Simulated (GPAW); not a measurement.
# Dielectric function of rutile SnO₂ with a bootstrap −α/q² kernel: a hand estimate of the rise over the RPA

The refractive index of SnO₂ matters wherever the oxide serves as a transparent electrode, and the RPA leaves the electron-hole attraction out of it. A long-range kernel −α/q² puts some of that attraction back. I want to know how much it raises ε for a field in the xy plane, at zero frequency and below the absorption edge, and whether a full matrix calculation gives a sensible rise.

The crystal is the rutile phase, space group P4₂/mnm. The ions are clamped throughout, so "zero frequency" means the electronic constant, without the large contribution of the polar lattice.

## Reducing the matrix equation to one number

I work in Hartree atomic units, where α has no dimension. The response without the long-range Coulomb term v₀ = 4π/q² obeys, as a matrix in the reciprocal-lattice vectors G,

χ̄ = χ₀ + χ₀(v̄ + f_xc)χ̄,  ε = 1 − v₀χ̄₀₀

Here v̄ is the Coulomb interaction with its G = 0 term removed; it produces the local fields. Multiplying by χ₀⁻¹ from the left and χ̄⁻¹ from the right gives

χ̄⁻¹ = χ₀⁻¹ − v̄ − f_xc = χ̄_RPA⁻¹ − f_xc

because the RPA is the same equation with f_xc = 0. Multiplying back, I get

χ̄ = χ̄_RPA + χ̄_RPA f_xc χ̄

Now the first approximation: I let f_xc act on the head alone (G = G′ = 0). Only there does 1/q² diverge and balance the q² by which the head of the response vanishes. The double sum over G and G′ then has one term, and for the head

1/χ̄₀₀ = 1/χ̄_RPA,₀₀ − f_xc

No further approximation is needed for this line. With χ̄₀₀ = −(ε − 1)q²/4π, the same relation for the RPA, and f_xc = −α/q², the factors q² cancel:

ε − 1 = (ε_RPA − 1)/[1 − (α/4π)(ε_RPA − 1)]

## Fixing α

The bootstrap condition is f_xc = ε⁻¹(0)/χ₀(0). The head of χ₀ is −(ε₀ − 1)q²/4π, where ε₀ is the independent-particle constant, written ε_IP(0) in the data. Hence

α/4π = 1/[ε(0)(ε₀ − 1)]

With x = ε_RPA(0) − 1 and x₀ = ε₀ − 1, the static equation becomes

(ε − 1)[1 − x/(εx₀)] = x

Multiplying by εx₀ and collecting powers gives

x₀ε² − (x + x₀ + xx₀)ε + x = 0

At ε = 1 the left side equals −xx₀, which is negative, so one root lies below 1 and the other above. A static electronic constant must exceed 1, so I take the larger root.

If local fields are weak I may set x₀ ≈ x, and the equation shortens to

(ε − 1)² = εx

I shall work both versions to see what the shortcut costs.

| quantity | symbol | value | unit | origin |
| --- | --- | --- | --- | --- |
| origin of the cell | cell | measured (diffraction) | – | structure |
| k-point mesh of the calculation | k | 8×8×10 | – | setting of the run |
| cutoff for local fields | E_LF | 60 | eV | setting of the run |
| Lorentzian broadening of the spectrum | η | 0.1 | eV | setting of the run |
| least direct gap on the mesh, scissors shift included | E_g^dir | 2.067 | eV | computed [1] |
| scissors shift in both calculations | Δ | 1 | eV | chosen condition |
| static RPA dielectric constant with local fields | ε_RPA(0) | 3.952 | – | computed [2] |
| photon energy below the edge | E_b | 1.44 | eV | chosen condition |
| RPA ε₁ there | ε_RPA(E_b) | 4.086 | – | computed [2] |
| static constant without local fields (independent particles) | ε_IP(0) | 4.040 | – | computed [2] |

[1] Computed: GPAW 26.7.0, DFT, LDA, plane-wave PAW (GPAW data sets), scalar-relativistic, bands on a dense mesh at fixed density.

[2] Computed: GPAW 26.7.0, DFT, LDA, plane-wave PAW (GPAW data sets), scalar-relativistic, linear-response TDDFT, optical limit.

## The static constant

The two susceptibilities are

x = 3.952 − 1 = 2.952

x₀ = 4.040 − 1 = 3.040

The shortcut gives

ε⁽¹⁾(0) = 1 + x/2 + √(x²/4 + x) = 1 + 2.952/2 + √5.131 = 1 + 2.952/2 + 2.265 = 4.741

Keeping ε₀, I first need the linear coefficient:

b = x + x₀ + xx₀ = 2.952 + 3.040 + 2.952 × 3.040 = 14.97

ε(0) = [b + √(b² − 4xx₀)]/(2x₀)

The term 4xx₀ is 35.90, the root is √188.2 = 13.72, and so

ε(0) = (14.97 + 13.72)/(2 × 3.040) = 4.719

The strength of the kernel and the rise over the RPA follow:

α = 4π/[ε(0)x₀] = 4π/(4.719 × 3.040) = 0.876

δε = 4.719 − 3.952 = 0.767

The static equation also shows why the rise has this size. Rearranged, it reads

δε = ε − 1 − x = (x/x₀)(1 − 1/ε)

The rise therefore stays below x/x₀, which is close to one here. It is also insensitive to the band structure: at fixed x/x₀, a 10 % error in ε would move it by only about 0.02.

## Below the edge

At 1.44 eV I keep the static α. The energy lies about 0.6 eV under the least direct gap, well beyond the 0.1 eV broadening, so I treat ε as real.

α(ε_RPA − 1)/4π = 0.876 × (4.086 − 1)/4π = 0.2151

ε(E_b) = 1 + (4.086 − 1)/(1 − 0.2151) = 1 + 3.086/0.7849 = 4.932

The rise here is 4.932 − 4.086 = 0.846, somewhat more than at zero frequency. At fixed α the rise grows mainly as the square of ε_RPA − 1, and the slightly smaller denominator adds a little more. The refractive index is

n(E_b) = √4.932 = 2.221

A bound exciton would appear as a zero of that denominator below the edge, which needs

ε_c = 1 + 4π/α = 1 + 4π/0.876 = 15.3

The RPA value at 1.44 eV is far below this. In a three-dimensional crystal ε_RPA stays finite at the band edge, and in SnO₂ the lowest direct transition is dipole-forbidden, which softens the onset further. I therefore expect no bound state from this kernel; that is an argument, not a proof.

| step | symbol | value | unit |
| --- | --- | --- | --- |
| static RPA susceptibility | x | 2.952 | – |
| independent-particle susceptibility | x_0 | 3.040 | – |
| static constant, bootstrap with ε₀ ≈ ε_RPA | ε^(1)(0) | 4.741 | – |
| linear coefficient of the quadratic | b | 14.97 | – |
| static constant, bootstrap with ε₀ kept | ε(0) | 4.719 | – |
| strength of the kernel | α | 0.876 | – |
| rise over the RPA | δε | 0.767 | – |
| ε₁ at the chosen energy with the kernel | ε(E_b) | 4.932 | – |
| refractive index there | n(E_b) | 2.221 | – |
| RPA ε₁ needed for a bound exciton | ε_c | 15.3 | – |

## Against the full matrix solution

The reference is a computed one: linear-response TDDFT on LDA bands, with the kernel on all reciprocal-lattice vectors.

| quantity | this estimate | held against | unit | estimate less reference |
| --- | --- | --- | --- | --- |
| static constant, against the full matrix solution with the kernel on all reciprocal-lattice vectors | 4.719 | 4.723 (a) | – | −0.0040 (−0.1 %) |
| static constant with ε₀ ≈ ε_RPA, same reference | 4.741 | 4.723 (a) | – | +0.018 (+0.4 %) |
| rise over the RPA | 0.767 | 0.771 (a) | – | −0.0040 (−0.5 %) |
| ε₁ below the edge | 4.932 | 4.939 (a) | – | −0.0070 (−0.1 %) |

(a) Full calculation, as in [2].

The estimate with ε₀ kept is low by 0.004 at zero frequency and by 0.007 at 1.44 eV. Rounding b up to 14.97 lifts the static estimate by about 0.002, so it hides part of the miss, which is nearer 0.006 without it. The head-only approximation has the right sign and size for this. The full calculation carries the kernel on the finite G too, as −α/|q+G|² on the diagonal, and so changes the Coulomb term there to

v̄ + f_xc = (4π − α)/|q+G|²

This weakens the interaction behind the local fields by α/4π, about 7 %. Local fields lower the static constant by 4.040 − 3.952 = 0.088, so roughly 0.006 of that is given back, and the full result should lie higher than mine by several thousandths.

The shortcut errs the other way, by +0.018. Its smaller denominator x makes α too large.

This agreement checks the algebra and the head-only reduction. It does not check the kernel against nature, since my inputs and the reference share the same bands and the same bootstrap condition. The gap used, even with the 1 eV scissors shift, is still well short of the measured ultraviolet gap of SnO₂, so the computed growth of ε towards 1.44 eV is probably too steep.

My answer is that the kernel raises ε by about 0.77 at zero frequency and 0.85 at 1.44 eV, or roughly 19 % and 21 % of the RPA values. The full calculation passes the check.

## Where the formula holds

- **Photon energy:** It applies above the lattice vibrations and below the edge by several times the broadening. Lower down, the polar phonons add their own response. At the edge and above, ε is complex, and one static α cannot give a series of bound states; the Bethe–Salpeter equation takes over.
- **Temperature:** The thermal energy must be small against the gap. Warming then acts mainly through the shift and broadening of the bands, which must enter ε_RPA.
- **Size:** The crystal must be bulk-like. In very thin layers and small nanocrystals, confinement and a changed Coulomb interaction replace the 4π/q² used here.
- **Doping:** The material must be nearly free of carriers. In heavily n-type SnO₂ a Drude term enters, and the carriers screen the long-range attraction.
- **Coupling:** Local fields must be modest; otherwise the full matrix is needed. The susceptibility must not be small either. As x → 0 the shortened equation gives ε − 1 ≈ √x, whereas a dilute set of polarizable units must respond in proportion to its density. There the bootstrap condition itself fails, and an explicit electron-hole calculation is needed.

Measured cost of this study's runs, whether or not they are used above (GPAW, LDA, SnO2, 6 atoms, cutoff 450 eV), all on 1 thread of Arm Neoverse V1, shared host:

| run | k-mesh | local-field cutoff | runs | wall time |
| --- | --- | --- | --- | --- |
| SCF | 5×5×7 | – | 1 | 33 s |
| states at fixed density | 8×8×10 | – | 1 | 4.1 min |
| dielectric function | 8×8×10 | 60 eV | 2 | 42 to 43 s each |

Each time is that of one step. Some steps read the files of earlier runs, which need not all be listed here.

[Starting structures of one or more of these runs were taken from the Crystallography Open Database.]
